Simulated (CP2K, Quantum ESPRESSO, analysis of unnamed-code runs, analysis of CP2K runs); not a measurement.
# Levels of H_O in SiO2 (P3_121), rung by rung (CP2K), part 3 of 3

We place the charge-transition levels of H_O in SiO2 (P3_121) with atom-centred orbitals, then repeat the energies at other levels of method to see what holds. Model: a cell of 72 host atoms with 1 O taken out and 1 H put in.

CP2K 2026.2; CP2K Gaussian and plane waves DFT, PBEsol, SR-DZVP basis, GTH potentials; charged supercells in a uniform background, point-charge correction with alignment at far sites; the defect is named by its starting site, which the atom put in leaves on relaxing, at some charges or all; energies and band edges count from a defect-free reference that was run again at each level.

So far. Step 3 (Relaxing each charge state): At charge −1 the atom put in ends 0.48 Å from where it was put, so the defect's name tells the start alone. Step 4 (Corrections and levels): So at this level: (+1/0) at 3.61 eV (3.93 without the correction) and (0/−1) at 4.87 eV (4.40 without the correction), in a gap of 6.62 eV. At the zone centre alone a defect band is sampled at one point, which in cells of this size can move these levels by tenths of an eV or more.

**5. CP2K, HSE06, UZH-DZVP, ADMM, Γ**

Level of this step: CP2K Gaussian and plane waves DFT, HSE06, UZH-DZVP basis, GTH potentials, ADMM dz; single point of a defect supercell at fixed charge in a uniform background (CP2K).

PBEsol makes the gap too small and spreads bound carriers. HSE06 mixes in exact exchange, which the auxiliary density matrix method (ADMM) makes affordable here, with the basis and potentials made for hybrids (UZH-DZVP); a short PBE run supplies the starting orbitals and screens the integrals. The structures are kept, so only the electrons respond.

The input, defect.inp:

```
&GLOBAL
  PROJECT defect
  RUN_TYPE ENERGY
  PRINT_LEVEL LOW
&END GLOBAL
&FORCE_EVAL
  METHOD QS
  &DFT
    BASIS_SET_FILE_NAME BASIS_MOLOPT_UZH
    BASIS_SET_FILE_NAME BASIS_ADMM_UZH
    POTENTIAL_FILE_NAME POTENTIAL_UZH
    CHARGE 1
    &AUXILIARY_DENSITY_MATRIX_METHOD
      ADMM_TYPE ADMM2
      EXCH_CORRECTION_FUNC PBEX
    &END AUXILIARY_DENSITY_MATRIX_METHOD
    WFN_RESTART_FILE_NAME start-RESTART.wfn
    &MGRID
      CUTOFF 500
      REL_CUTOFF 45
      NGRIDS 5
    &END MGRID
    &QS
      METHOD GPW
      MIN_PAIR_LIST_RADIUS -1
      EPS_DEFAULT 1.0E-10
    &END QS
    &SCF
      SCF_GUESS RESTART
      EPS_SCF 1.0E-6
      MAX_SCF 16
      &OT ON
        MINIMIZER DIIS
        PRECONDITIONER FULL_SINGLE_INVERSE
        ENERGY_GAP 0.001
      &END OT
      &OUTER_SCF ON
        EPS_SCF 1.0E-6
        MAX_SCF 12
      &END OUTER_SCF
    &END SCF
    &XC
      &XC_FUNCTIONAL
        &HYB_GGA_XC_HSE06
        &END HYB_GGA_XC_HSE06
      &END XC_FUNCTIONAL
      &HF
        FRACTION 0.25
        &SCREENING
          EPS_SCHWARZ 1.0E-6
          SCREEN_ON_INITIAL_P T
        &END SCREENING
        &MEMORY
          MAX_MEMORY 1265
        &END MEMORY
        &INTERACTION_POTENTIAL
          POTENTIAL_TYPE SHORTRANGE
          OMEGA 0.11
        &END INTERACTION_POTENTIAL
      &END HF
    &END XC
    &PRINT
      &MULLIKEN ON
        &EACH
          QS_SCF 0
          GEO_OPT 0
          CELL_OPT 0
          MD 0
        &END EACH
        ADD_LAST NUMERIC
      &END MULLIKEN
      &MO_CUBES ON
        NHOMO 8
        NLUMO 5
        WRITE_CUBE F
        &EACH
          QS_SCF 0
          GEO_OPT 0
          CELL_OPT 0
          MD 0
        &END EACH
        ADD_LAST NUMERIC
      &END MO_CUBES
      &E_DENSITY_CUBE ON
        STRIDE 2 2 2
        &EACH
          QS_SCF 0
          GEO_OPT 0
          CELL_OPT 0
          MD 0
        &END EACH
        ADD_LAST NUMERIC
      &END E_DENSITY_CUBE
      &V_HARTREE_CUBE ON
        STRIDE 2 2 2
        &EACH
          QS_SCF 0
          GEO_OPT 0
          CELL_OPT 0
          MD 0
        &END EACH
        ADD_LAST NUMERIC
      &END V_HARTREE_CUBE
    &END PRINT
  &END DFT
  &SUBSYS
    &CELL
      A 9.8299324000 0.0000000000 0.0000000000
      B 0.0000000000 8.5129712000 0.0000000000
      C 0.0000000000 0.0000000000 10.8626022000
      PERIODIC XYZ
    &END CELL
    &COORD
      Si  1.3015680000 2.2934840000 0.0054500000
      Si  3.7500530000 6.5253740000 -0.0095580000
[... 21 atom lines left out ...]
      Si  4.6792450000 4.2292390000 7.3368580000
[... 7 atom lines left out ...]
      O   3.8656130000 5.3129450000 6.4964380000
[... 21 atom lines left out ...]
      O   7.7109280000 2.5493270000 4.8422910000
      Si  6.2569770000 2.1604630000 5.4177650000
[... 7 atom lines left out ...]
      H   5.6847000000 3.5332860000 6.1359940000
[... 5 atom lines left out ...]
      O   5.7540550000 4.7671940000 8.4010890000
[... 2 atom lines left out ...]
      O   7.7225120000 2.5375240000 10.2665620000
    &END COORD
    &KIND Si
      BASIS_SET DZVP-MOLOPT-PBE0-GTH-q4
      POTENTIAL GTH-PBE0-q4
      BASIS_SET AUX_FIT admm-dz-q4
    &END KIND
    &KIND O
      BASIS_SET DZVP-MOLOPT-PBE0-GTH-q6
      POTENTIAL GTH-PBE0-q6
      BASIS_SET AUX_FIT admm-dz-q6
    &END KIND
    &KIND H
      BASIS_SET DZVP-MOLOPT-PBE0-GTH-q1
      POTENTIAL GTH-PBE0-q1
      BASIS_SET AUX_FIT admm-dz-q1
    &END KIND
    &PRINT
      &ATOMIC_COORDINATES ON
      &END ATOMIC_COORDINATES
      &CELL ON
      &END CELL
    &END PRINT
  &END SUBSYS
  &PRINT
    &FORCES ON
    &END FORCES
  &END PRINT
&END FORCE_EVAL
```

The input, start.inp:

```
&GLOBAL
  PROJECT start
  RUN_TYPE ENERGY
  PRINT_LEVEL LOW
&END GLOBAL
&FORCE_EVAL
  METHOD QS
  &DFT
    BASIS_SET_FILE_NAME BASIS_MOLOPT_UZH
    BASIS_SET_FILE_NAME BASIS_ADMM_UZH
    POTENTIAL_FILE_NAME POTENTIAL_UZH
    CHARGE 1
    &MGRID
      CUTOFF 500
      REL_CUTOFF 45
      NGRIDS 5
    &END MGRID
    &QS
      METHOD GPW
      EPS_DEFAULT 1.0E-10
    &END QS
    &SCF
      SCF_GUESS ATOMIC
      EPS_SCF 1.0E-4
      MAX_SCF 16
      &OT ON
        MINIMIZER DIIS
        PRECONDITIONER FULL_ALL
        ENERGY_GAP 0.001
      &END OT
      &OUTER_SCF ON
        EPS_SCF 1.0E-4
        MAX_SCF 12
      &END OUTER_SCF
    &END SCF
    &XC
      &XC_FUNCTIONAL PBE
      &END XC_FUNCTIONAL
    &END XC
    &PRINT
      &MULLIKEN ON
        &EACH
          QS_SCF 0
          GEO_OPT 0
          CELL_OPT 0
          MD 0
        &END EACH
        ADD_LAST NUMERIC
      &END MULLIKEN
      &MO_CUBES ON
        NHOMO 8
        NLUMO 5
        WRITE_CUBE F
        &EACH
          QS_SCF 0
          GEO_OPT 0
          CELL_OPT 0
          MD 0
        &END EACH
        ADD_LAST NUMERIC
      &END MO_CUBES
    &END PRINT
  &END DFT
  &SUBSYS
    &CELL
      A 9.8299324000 0.0000000000 0.0000000000
      B 0.0000000000 8.5129712000 0.0000000000
      C 0.0000000000 0.0000000000 10.8626022000
      PERIODIC XYZ
    &END CELL
    &COORD
      Si  1.3015680000 2.2934840000 0.0054500000
      Si  3.7500530000 6.5253740000 -0.0095580000
[... 21 atom lines left out ...]
      Si  4.6792450000 4.2292390000 7.3368580000
[... 7 atom lines left out ...]
      O   3.8656130000 5.3129450000 6.4964380000
[... 21 atom lines left out ...]
      O   7.7109280000 2.5493270000 4.8422910000
      Si  6.2569770000 2.1604630000 5.4177650000
[... 7 atom lines left out ...]
      H   5.6847000000 3.5332860000 6.1359940000
[... 5 atom lines left out ...]
      O   5.7540550000 4.7671940000 8.4010890000
[... 2 atom lines left out ...]
      O   7.7225120000 2.5375240000 10.2665620000
    &END COORD
    &KIND Si
      BASIS_SET DZVP-MOLOPT-PBE0-GTH-q4
      POTENTIAL GTH-PBE0-q4
    &END KIND
    &KIND O
      BASIS_SET DZVP-MOLOPT-PBE0-GTH-q6
      POTENTIAL GTH-PBE0-q6
    &END KIND
    &KIND H
      BASIS_SET DZVP-MOLOPT-PBE0-GTH-q1
      POTENTIAL GTH-PBE0-q1
    &END KIND
    &PRINT
      &ATOMIC_COORDINATES ON
      &END ATOMIC_COORDINATES
      &CELL ON
      &END CELL
    &END PRINT
  &END SUBSYS
  &PRINT
    &FORCES ON
    &END FORCES
  &END PRINT
&END FORCE_EVAL
```

On the command line:

```console
$ OMP_NUM_THREADS=1 cp2k.psmp -i start.inp -o start.out
$ OMP_NUM_THREADS=1 cp2k.psmp -i defect.inp -o defect.out
```

Numbers of over 12 decimals in the logs are rounded to 6 here.

Log:

```text
CP2K| version string:                                       CP2K version 2026.2
 CP2K| Input file name                                                defect.inp

[...]
GLOBAL| Basis set file name                                    BASIS_MOLOPT_UZH
 GLOBAL| Potential file name                                       POTENTIAL_UZH
[...]
GLOBAL| Project name                                                     defect
 GLOBAL| Run type                                                         ENERGY
[...]
GLOBAL| Total number of message passing processes                             1
 GLOBAL| Number of threads for this process                                    1
[...]
CELL| Volume [angstrom^3]:                                           909.003532
 CELL| Vector a [angstrom]:       9.830     0.000     0.000   |a| =     9.829932
 CELL| Vector b [angstrom]:       0.000     8.513     0.000   |b| =     8.512971
 CELL| Vector c [angstrom]:       0.000     0.000    10.863   |c| =    10.862602
 CELL| Angle (b,c), alpha [degree]:                                    90.000000
 CELL| Angle (a,c), beta  [degree]:                                    90.000000
 CELL| Angle (a,b), gamma [degree]:                                    90.000000
 CELL| Numerically orthorhombic:                                             YES
 CELL| Periodicity                                                           XYZ

[...]
TOTAL NUMBERS AND MAXIMUM NUMBERS

  Total number of            - Atomic kinds:                                   3
                             - Atoms:                                         72
                             - Shell sets:                                    72
[...]
Hartree-Fock Exchange energy:                               -36.283311

  Total energy:                                              -852.065256

  outer SCF iter =    1 RMS gradient =   0.58E-06 energy =       -852.0652560594
  outer SCF loop converged in   1 iterations or    9 steps

 The electron density is written in Cube    file format to the file:

 defect-ELECTRON_DENSITY-1_0.cube

 !-----------------------------------------------------------------------------!
                     Mulliken Population Analysis

 #  Atom  Element  Kind  Atomic population                           Net charge
       1     Si       1          2.651782                              1.348218
       2     Si       1          2.649403                              1.350597
       3     Si       1          2.652679                              1.347321
[...]
71     O        2          6.650470                             -0.650470
      72     O        2          6.656719                             -0.656719
 # Total charge                            378.000000                  1.000000

 !-----------------------------------------------------------------------------!

  Eigenvalues of the occupied subspace spin            1
 ---------------------------------------------
      -0.76876382     -0.75860397     -0.75168932     -0.75004617
      -0.74924483     -0.74690004     -0.74527342     -0.74445945
      -0.74165068     -0.73581396     -0.73316175     -0.73090258
[...]
0.00608544      0.00903648      0.01074879      0.01243847
       0.01279894
 Fermi Energy [eV] :    0.348277

  Using OT eigensolver for additional unoccupied orbitals spin            1
  Lowest Eigenvalues of the unoccupied subspace spin            1
 -----------------------------------------------------
 OT| Eigensolver reached convergence in 125 iterations
       0.22811559      0.30487639      0.34537103      0.34779663
       0.36380313

 HOMO - LUMO gap [eV] :    5.859064

 ENERGY| Total FORCE_EVAL ( QS ) energy [hartree]           -852.065256
```

By state, in eV; the first energy still holds the atoms taken out or put in:

```csv
charge,moment (μB),"energy over the host, electrons at the valence top",point-charge term,potential shift at far sites,its spread,correction
−1,0,430.334,0.449,-0.023,0.106,0.471
0,1,424.741,0.000,-,-,0.000
+1,0,419.713,0.449,-0.114,0.047,0.334
```

Against the first level the gap goes from 6.62 to 7.93 eV, and the level that moves most, (0/−1), from 4.87 to 6.06 eV; counted from the conduction bottom it moves by 0.11 eV, so it follows the conduction band more closely, by this count alone (no common zero is set between the two levels of method).

**6. Side by side**

Gap and levels in eV, each above its own valence top:

| level of method | gap | (+1/0) | (0/−1) | runs |
| --- | --- | --- | --- | --- |
| CP2K, PBEsol, SR-DZVP, Γ | 6.62 | 3.61 | 4.87 | relaxations |
| CP2K, HSE06, UZH-DZVP, ADMM, Γ | 7.93 | 4.69 | 6.06 | single points |

Formation energies in eV with the Fermi level at the valence top and the elements as references, each run at its own level:

```csv
level of method,+1,0,−1
"CP2K, PBEsol, SR-DZVP, Γ",2.79,6.40,11.26
"CP2K, HSE06, UZH-DZVP, ADMM, Γ",2.08,6.77,12.84
```

**7. Outcome**

```yaml
gap_of_the_host_cp2k_pbesol: 6.62 eV
gap_with_hse06: 7.93 eV
level_plus_1_over_0_cp2k_pbesol_sr_dzvp_gamma: 3.61 eV above the valence top
level_0_minus_1_cp2k_pbesol_sr_dzvp_gamma: 4.87 eV above the valence top
level_plus_1_over_0_cp2k_hse06_uzh_dzvp_admm_gamma: 4.69 eV above the valence top
level_0_minus_1_cp2k_hse06_uzh_dzvp_admm_gamma: 6.06 eV above the valence top
```

What this shows: At the level trusted most (CP2K, HSE06, UZH-DZVP, ADMM, Γ) the charge changes at 4.69 eV (+1/0) and 6.06 eV (0/−1) above the valence top, in a gap of 7.93 eV. Charge +2 was not obtained at that level, so the range of the outermost state is not bounded on that side. HSE06, with its own basis and potentials, opens the gap by 1.31 eV, and the levels move by 1.08 to 1.20 eV against the valence top; a relaxation under the hybrid, not done here, would move them further. CP2K warns that the screened exchange reaches further than half the cell and that total energies may suffer; neither this nor the small auxiliary basis was tested against a larger cell or plane waves, so the hybrid's gap and levels are rough. Not obtained: charge +2 with moment 1 μB (not converged). The formation energy turns negative for some Fermi levels (Si-rich), which would push the Fermi level away from there. Only the charges −1, 0 and +1 were placed; others may be stable too. With its standard share of exact exchange, a screened hybrid still makes the gap of so wide-gap an insulator too small, which bears on the distance of the levels from both edges. Keep in mind: sampling at the zone centre alone can move energies of charged and open-shell states by tenths of an eV or more in cells of this size; the images are only 8.5 Å apart; where a gas molecule sets a chemical potential or the host's formation energy, its binding is uncorrected.

[Logs are printed without paths, hosts, clocks, repeated set-up lines and the standing remarks that a program may print on its own settings, such as how far it seeks lower states.]

[Hosts, paths, dates, database ids (printed as entryN), source tags and the programs' standing remarks are cut or masked in the printed files.]

[For some hosts the program warned that the k-mesh of the response run may be too coarse for force constants and the static dielectric constant; such warnings are not shown here.]

[Charge tables in the logs are Mulliken or Hirshfeld populations, whose sizes and signs can differ; where basis functions stand at a vacancy, SIESTA counts their charge against the missing atom's valence.]

[In relaxation paths of CP2K, step 0 can be the structure after the first move, since the trajectory file begins there, and the last row can be the final structure solved once more.]

[This study's Quantum ESPRESSO runs used version 7.5.]
